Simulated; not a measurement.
# Angle-resolved view of monolayer PtTeSe, part 2 of 2

Wanted: the bands by layer, the work function or ionisation potential, and valence spectra of monolayer PtTeSe. Spin–orbit coupling is left out of the bands unless a step names it.

DFT, LDA, plane-wave PAW, default files, scalar-relativistic.

So far, work function, lower face (eV): step 3 (relaxation) 5.34.

### 4. Layer-resolved bands, DOS and potential (continued)

Maxima picked by a test of local sharpness, so broad peaks and shoulders can be missing; peaks within 0.45 eV of a curve's cut are left out. Valence peaks, by row:

```tsv
photon energy (eV)	binding energy (eV)	height (% of the maximum within 13 eV)	main shell	its share (%)
40.8	11.85	5.91	Pt 5d	80.62
40.8	5.45	81.45	Pt 5d	95.81
40.8	4.1	100	Pt 5d	97.46
40.8	3.3	92.7	Pt 5d	98.48
40.8	2.2	46.09	Pt 5d	92.21
1487	13.25	16.5	Se 4s	67.44
1487	11.9	21.22	Te 5s	59.28
1487	5.45	86.85	Pt 5d	78.78
1487	4.15	100	Pt 5d	84.95
1487	3.3	88.26	Pt 5d	90.69
1487	2.15	55.59	Pt 5d	66.64
9252	13.25	34.89	Se 4s	70.76
9252	11.9	47.04	Te 5s	70.75
9252	5.45	88.87	Pt 5d	73.64
9252	4.15	100	Pt 5d	81.25
9252	3.25	88.26	Pt 5d	86.15
9252	2.15	57.29	Pt 5d	61.84
```

From the Fermi level. Planar mean, electrostatic potential against z:

z (Å), planar mean, electrostatic potential (eV) and a bar from the least value:
```
      0.0        5.0 #############################
      0.5        5.2 ##############################
      1.0        5.3 ##############################
      1.5        5.3 ##############################
      2.0        5.3 ##############################
      2.5        5.3 ##############################
      3.0        5.3 ##############################
      3.5        5.3 ##############################
      4.0        5.3 ##############################
      4.5        5.3 ##############################
      5.0        5.3 ##############################
      5.5        5.2 ##############################
      6.0        4.9 #############################
      6.5        3.5 ###########################
      7.0       -0.8 ###################
      7.5       -2.8 ################
      8.0       -6.3 ##########
      8.5      -11.2 #
      9.0      -11.7 
      9.5       -7.5 ########
     10.0       -0.4 ####################
     10.5       -1.8 ##################
     11.0       -0.1 ####################
     11.5        3.4 ###########################
     12.0        4.3 ############################
     12.5        4.5 #############################
     13.0        4.6 #############################
     13.5        4.6 #############################
     14.0        4.6 #############################
     14.5        4.6 #############################
     15.0        4.6 #############################
     15.5        4.6 #############################
     16.0        4.6 #############################
     16.5        4.6 #############################
     17.0        4.7 #############################
     17.5        4.9 #############################
```

Shapes are the site's partial DOS without matrix elements, which overweights lines from ligand s bands. Table of intensity by emission energy less the core level's binding energy, zero at the Fermi level; read off at these points; values in % of the unpolarised maximum:

```tsv
emission energy less the core level's binding energy (eV)	Pt L-beta5	Se K-beta valence	Se K-beta valence, E along x	Se K-beta valence, E along y	Se K-beta valence, E along z	Se L3-N1
-16.0	7.86	2.65	2.53	2.53	2.88	17.7
-15.0	9.55	3.38	3.15	3.15	3.84	38.8
-14.0	11.7	4.34	3.99	3.99	5.05	82.4
-13.0	14.2	5.32	4.99	4.99	5.97	95.2
-12.0	17.1	6.32	6.21	6.21	6.55	57.0
-11.0	20.7	7.58	7.76	7.76	7.22	27.5
-10.0	25.9	9.81	10.3	10.3	8.74	13.5
-9.0	33.7	14.2	15.3	15.3	12.0	8.15
-8.0	45.4	23.1	25.4	25.4	18.5	6.04
-7.0	61.6	40.7	45.3	45.3	31.5	6.26
-6.0	79.9	65.3	71.7	71.7	52.5	8.57
-5.0	94.5	81.1	85.2	85.2	72.9	10.3
-4.0	100.0	83.2	85.2	85.2	79.3	9.35
-3.0	93.9	86.7	87.6	87.6	85.0	7.38
-2.0	79.0	98.5	92.2	92.2	111	5.14
-1.7	73.7	99.9	91.0	91.0	118	4.35
-1.0	61.2	92.6	79.5	79.5	119	2.86
0.0	45.0	58.4	47.7	47.7	79.8	1.60
1.0	32.6	29.8	24.8	24.8	39.7	1.08
```

The spectra weight each projected shell by its atomic cross section (Dirac–Hartree–Slater) and angular factor, for unpolarised light with the analyser at 54.7° from the beam. Broadening, on top of any smearing of the DOS itself: a Gaussian of 0.45 eV and a Lorentzian of 0.05 eV plus 0.08 times the binding energy (full widths), Fermi edge at 300 K. Each atom is damped by exp[−depth/(λ cos θ)], θ = 45° from the normal, λ from the universal curve. Curves are cut 10 eV under the photon energy, above any shell that the free atom's threshold puts out of reach, or at the lower edge of the window: 16.2 eV at 40.8 eV, 16.2 eV at 1486.7 eV and 16.2 eV at 9251.7 eV. A star in tables and legends marks shells that hold the states left over by the projection (1.0 % of the filled ones), a stand-in for orbitals that the files don't project on. Dipole terms alone, which is rough above 3 keV; no background, satellites or final-state effects.

How the area divides among the shells (%):

```tsv
shell	40.8 eV	1486.7 eV	9251.7 eV
Te 5s	0.5	5.9	13.3
Te 5p	3.2	9.6	11.4
Pt 6s	0.0	0.7	2.4
Pt 5d	94.4	67.6	54.9
Se 4s	0.3	6.5	12.2
Se 4p	1.5	9.5	5.6
```

Cross sections used, in Mb an electron:

```tsv
shell	40.8 eV	1486.7 eV	9251.7 eV
Te 5s	0.053	8.4e-4	2.5e-5
Te 5p	0.15	6.2e-4	9.8e-6
Pt 6s	0.012	2.6e-4	1.1e-5
Pt 5d	3.1	0.0022	2.2e-5
Se 4s	0.075	0.0011	2.4e-5
Se 4p	0.14	6.9e-4	4.9e-6
```

Regions along c: top from 9.8 to 14.2 Å, middle from 8.1 to 9.5 Å, bottom from 3.5 to 7.8 Å. The top region's edge passes close to a layer, so the weights are only a guide.

States with weight above 0.08 nearest the zero at K of the zone, within the window kept, -6.8 to 4.0 eV (levels that the program groups as degenerate share a row):

```tsv
E (eV)	weight, total	weight, top	weight, middle	weight, bottom
-5.74	1.00	0.31	0.47	0.03
-5.43	1.00	0.02	0.45	0.33
-4.14	1.00	0.25	0.67	0.03
-4.14	1.00	0.03	0.70	0.22
-3.54	1.00	0.14	0.62	0.05
-2.72	1.00	0.26	0.16	0.42
-2.02	1.00	0.25	0.59	0.07
-1.84	1.00	0.06	0.60	0.23
0.58	1.00	0.37	0.37	0.15
1.30	1.00	0.15	0.41	0.34
```

States with weight above 0.08 nearest the zero at Γ of the zone, within the window kept, -6.8 to 4.0 eV (levels that the program groups as degenerate share a row):

```tsv
E (eV)	weight, total	weight, top	weight, middle	weight, bottom
-5.89	2.00	0.14	1.39	0.20
-5.57	1.00	0.24	0.48	0.21
-3.71	2.00	0.08	1.53	0.09
-2.05	1.00	0.30	0.34	0.14
-1.04	1.00	0.17	0.34	0.37
-0.67	2.00	0.51	0.36	0.78
2.21	2.00	0.70	0.71	0.40
3.31	1.00	0.44	0.16	0.26
```

States with weight above 0.08 nearest the zero at M of the zone, within the window kept, -6.8 to 4.0 eV (levels that the program groups as degenerate share a row):

```tsv
E (eV)	weight, total	weight, top	weight, middle	weight, bottom
-4.63	1.00	0.35	0.47	0.05
-4.38	1.00	0.10	0.33	0.44
-3.38	1.00	0.04	0.87	0.01
-3.27	1.00	0.04	0.77	0.05
-2.82	1.00	0.20	0.57	0.09
-2.75	1.00	0.21	0.31	0.29
-1.89	1.00	0.27	0.26	0.39
1.47	1.00	0.20	0.50	0.18
1.96	1.00	0.33	0.30	0.26
3.26	1.00	0.38	0.30	0.22
```

The largest force component on a free atom is 0.081 eV/Å. The relaxation held a dispersion term that this run leaves out, so the two needn't agree; the term doesn't enter the levels. At the Fermi level the DOS is 0.00 states/eV a cell, a small value.

### 5. Maps in the surface zone

Analysers record intensity over the zone at fixed energy, so the same weights are taken on a square grid of wave vectors.

input.yaml

```yaml
crystal:
  lattice:
    - [3.907667407, 3.0e-10, 0.0]
    - [-1.9538337037, 3.3841392439, 0.0]
    - [0.0, 0.0, 17.6590051653]
  atoms:
    - { symbol: Te, position: [0.0, 0.0, 0.5718820911] }
    - { symbol: Pt, position: [0.3333333333, 0.6666666667, 0.4967598216] }
    - { symbol: Se, position: [0.6666666667, 0.3333333333, 0.4279482463] }
kpoints:
  mp_grid: { grid: [12, 12, 1] }
scf:
  occupations: { method: fermi_dirac, width: 0.05 }
  n_extra_bands: 8
hamiltonian:
  xc: lda
  pseudopotentials: { kind: paw }
output:
  forces: true
  write_potential: true
  volumetric_format: []
  eigenstates:
    kpoints:
      - [0.2841648, -0.2620139, 0.0]
      - [0.3438177, -0.2918403, 0.0]
      - [0.4034707, -0.3216668, 0.0]
      - [0.4631236, -0.3514933, 0.0]
      - [-0.4772235, -0.3813197, 0.0]
      - [-0.4175705, -0.4111462, 0.0]
      # [... 162 more points ...]
      - [-0.0596529, 0.0298265, 0.0]
      - [0.0, 0.0, 0.0]
    e_range: [-3.0, 1.5]
    unfold:
      supercell_matrix: [[1, 0, 0], [0, 1, 0], [0, 0, 1]]
      layers:
        axis: 3
        edges: [0.198199, 0.442682, 0.460651, 0.539349, 0.557318, 0.801801]
efield:
  axis: 3
  dipole_correction: true
```

Launch:

```bash
> dft run input.yaml --threads 2 --pin off --max-ram 4096MiB --backend cpu --events-out ev --progress --plain --runs-dir out
```

The job ended after 95 s (2 threads of AMD EPYC 7R43, shared host; peak memory 0.97 GiB).

A(k, E = +0.00 eV), top over kx and ky. Zero: Fermi level; centre [0, 0, 0]; axes [1, 0, 0], [0, 1, 0].

Values in eV⁻¹, 12 rows by 16 columns, each cell a mean:
```
0.080 0.047 0.039 0.047 0.063 0.063 0.038 0.020 0.020 0.038 0.063 0.063 0.047 0.039 0.047 0.080
0.103 0.074 0.065 0.068 0.072 0.058 0.030 0.015 0.015 0.030 0.058 0.072 0.068 0.065 0.074 0.103
0.068 0.037 0.029 0.036 0.056 0.066 0.046 0.027 0.027 0.046 0.066 0.056 0.036 0.029 0.037 0.068
0.042 0.020 0.015 0.018 0.036 0.071 0.087 0.084 0.084 0.087 0.071 0.036 0.018 0.015 0.020 0.042
0.053 0.031 0.021 0.025 0.044 0.098 0.103 0.094 0.094 0.103 0.098 0.044 0.025 0.021 0.031 0.053
0.070 0.062 0.055 0.059 0.084 0.110 0.079 0.071 0.071 0.079 0.110 0.084 0.059 0.055 0.062 0.070
0.070 0.062 0.055 0.059 0.084 0.110 0.079 0.071 0.071 0.079 0.110 0.084 0.059 0.055 0.062 0.070
0.053 0.031 0.021 0.025 0.044 0.098 0.103 0.094 0.094 0.103 0.098 0.044 0.025 0.021 0.031 0.053
0.042 0.020 0.015 0.018 0.036 0.071 0.087 0.084 0.084 0.087 0.071 0.036 0.018 0.015 0.020 0.042
0.068 0.037 0.029 0.036 0.056 0.066 0.046 0.027 0.027 0.046 0.066 0.056 0.036 0.029 0.037 0.068
0.103 0.074 0.065 0.068 0.072 0.058 0.030 0.015 0.015 0.030 0.058 0.072 0.068 0.065 0.074 0.103
0.080 0.047 0.039 0.047 0.063 0.063 0.038 0.020 0.020 0.038 0.063 0.063 0.047 0.039 0.047 0.080
```
Columns: kx (Å⁻¹) from -1.15 to 1.15; rows upwards: ky (Å⁻¹) from -1.15 to 1.15.

A(k, E = -0.50 eV), top over kx and ky. Zero: Fermi level; centre [0, 0, 0]; axes [1, 0, 0], [0, 1, 0].

Ten even steps from '_' (0.016 eV⁻¹) to '@' (0.511 eV⁻¹):
```
--..__________________________________________..--
%%--..______________________________________..--%%
%%##::..__________________________________..::##%%
%%**::______________________________________::**%%
**::..______________________________________..::**
::..______________..__________..______________..::
..______________..::::......::::..______________..
..______________::####**++**####::______________..
______________..==%%%%%%@@%%%%%%==..______________
______________..**%%##******##%%**..______________
____________..--%%%%**++**++**%%%%--..____________
__________..--%%%%**++##%%##++**%%%%--..__________
__________::**%%%%****%%@@%%****%%%%**::__________
__________..--%%%%**++##%%##++**%%%%--..__________
____________..--%%%%**++**++**%%%%--..____________
______________..**%%##******##%%**..______________
______________..==%%%%%%@@%%%%%%==..______________
..______________::####**++**####::______________..
..______________..::::......::::..______________..
::..______________..__________..______________..::
**::..______________________________________..::**
%%**::______________________________________::**%%
%%##::..__________________________________..::##%%
%%--..______________________________________..--%%
--..__________________________________________..--
```
Columns: kx (Å⁻¹) from -1.15 to 1.15; rows upwards: ky (Å⁻¹) from -1.15 to 1.15.

In the map at +0.00 eV the intensity peaks 0.38 Å⁻¹ from the map's centre (the map runs past the first zone), and 67 % of the points pass 30 % of that peak; the grid step of 0.10 Å⁻¹ is coarse against sharp contours.

### 6. Other settings: crystal.symmetry = {"detect": false}

This step: DFT, LDA, plane-wave PAW, default files, scalar-relativistic; changed: crystal.symmetry = {"detect": false}.

Some settings are changed to see whether the read-outs move.

input.yaml, the sections that differ from step 5:

```yaml
crystal:
  lattice:
    - [3.907667407, 3.0e-10, 0.0]
    - [-1.9538337037, 3.3841392439, 0.0]
    - [0.0, 0.0, 17.6590051653]
  atoms:
    - { symbol: Te, position: [0.0, 0.0, 0.5718820911] }
    - { symbol: Pt, position: [0.3333333333, 0.6666666667, 0.4967598216] }
    - { symbol: Se, position: [0.6666666667, 0.3333333333, 0.4279482463] }
  symmetry: { detect: false }
output:
  forces: true
  write_potential: true
  volumetric_format: []
  dos:
    projected: true
    de: 0.05
    e_range: [-30, 12]
    method: { smearing: { sigma: 0.15, scheme: gaussian } }
# kpoints, scf, hamiltonian, efield: as in step 5
```

It took 60 s on 2 threads; peak memory 0.77 GiB; 2 min of CPU time.

This step gave:

```
symmetry operations : 1
```

This run's widths, added to any smearing of the DOS itself: Gaussian 0.15 eV, Lorentzian 0.05 eV. Table of intensity by binding energy, zero at the Fermi level; values in % of the maximum within 13 eV:

```tsv
binding energy (eV)	150 eV	1486.7 eV	5950 eV
-1.0	0.158	0.164	0.165
-0.5	0.249	0.248	0.247
0.0	0.581	0.524	0.513
0.5	16.9	12.6	12.0
1.0	27.3	23.7	23.3
1.5	29.3	29.5	29.1
2.0	37.1	39.6	39.8
2.5	25.1	28.2	28.7
3.0	41.8	56.4	57.5
3.5	36.2	54.8	54.6
4.0	63.8	88.8	88.3
4.5	47.0	60.5	60.9
5.0	32.9	37.8	39.1
5.5	74.2	95.7	95.5
6.0	34.9	42.5	43.5
6.5	15.8	15.4	17.1
7.0	2.29	2.32	2.54
7.5	0.354	0.396	0.419
8.0	0.228	0.251	0.269
8.5	0.179	0.188	0.207
9.0	0.161	0.156	0.179
9.5	0.164	0.144	0.175
10.0	0.195	0.151	0.199
10.5	0.286	0.195	0.280
11.0	0.622	0.377	0.586
11.5	11.7	6.60	10.8
12.0	76.6	42.3	70.1
12.5	1.72	0.984	1.58
13.0	24.0	14.0	21.6
13.5	32.9	18.5	29.6
14.0	15.8	8.63	14.5
14.5	2.02	1.12	1.88
15.0	0.237	0.143	0.222
15.5	0.133	0.0846	0.126
16.0	0.0903	0.0599	0.0868
```

Maxima picked by a test of local sharpness, so broad peaks and shoulders can be missing; peaks within 0.45 eV of a curve's cut are left out. Valence peaks, by row:

```tsv
photon energy (eV)	binding energy (eV)	height (% of the maximum within 13 eV)	main shell	its share (%)
150	13.25	58.36	Se 4s	90.6
150	11.9	100	Te 5s	78.73
150	6.3	19.91	Pt 5d	31.94
150	5.45	75.65	Pt 5d	63.27
150	4.25	77.01	Pt 5d	64.58
150	3.25	58.6	Pt 5d	86.35
150	2.15	44.39	Pt 5d	43.08
150	1.7	38.2	Se 4p	36.87
150	1.25	32.73	Se 4p	38.96
150	0.8	28.77	Se 4p	51.57
1487	13.25	33.78	Se 4s	82.29
1487	11.9	55.53	Te 5s	66.17
1487	5.5	97.25	Pt 5d	81.73
1487	4.2	100	Pt 5d	83.37
1487	3.25	88.44	Pt 5d	94.18
1487	2.15	48.2	Pt 5d	65.32
1487	1.7	38.45	Pt 5d	57.37
1487	1.25	31.16	Pt 5d	50.81
5950	13.25	52.49	Se 4s	86.53
5950	11.9	91.85	Te 5s	74.27
5950	5.5	97.01	Pt 5d	80.95
5950	4.2	100	Pt 5d	82.37
5950	3.25	88.87	Pt 5d	92.59
5950	2.15	48.79	Pt 5d	63.75
5950	1.7	37.81	Pt 5d	57.63
5950	1.25	30.72	Pt 5d	50.92
```

Spectra as before, but with a recipe of its own (widths, and in some runs the light), which changes peak heights and what is resolved: Gaussian 0.15 eV, Lorentzian 0.05 eV plus 0 times the binding energy, linear light, analyser at 54.7°, emission 0° from the normal, Fermi edge at 77 K; some photon energies differ too.

Side by side:

```tsv
quantity	this run	base run	difference
work function, lower face (eV)	5.3396	5.3395	1.0e-4
```

The work function move by 0.00 eV at most against the base run, and the converged energy is the same to the last digits.

### 7. Outcome

| Quantity | Value |
| --- | --- |
| work function | 4.58 eV (other face 5.34 eV) |

What this shows: The Fermi level of monolayer PtTeSe lies 4.58 eV (other face 5.34 eV) below the vacuum. At 1486.7 eV the valence spectrum has its highest listed peaks within 13 eV at 2.1 eV (Pt 5d), 3.3 eV (Pt 5d), 4.2 eV (Pt 5d) and 5.5 eV (Pt 5d). The shell named is the one with most of the intensity, cross sections included, not always the one with most states there. The structure comes from a computed Materials Project entry, not from a measurement. The in-plane lattice is the parent's, not this functional's own, and band edges are sensitive to such strain. Where the gap is narrow, the read-outs count from the Fermi level, which lies inside the gap. Spin–orbit coupling is left out, which matters for the heavy atoms here.

[Logs are printed without paths, hosts, clocks, repeated set-up lines and the standing remarks that a program may print on its own settings, such as how far it seeks lower states.]

[Hosts, paths, dates, database ids (printed as entryN), source tags and the programs' standing remarks are cut or masked in the printed files.]

[Maps of the electrostatic potential energy from the program leave out the sawtooth potential of an applied field or a dipole correction, so their vacuum need not be flat; work functions include it.]
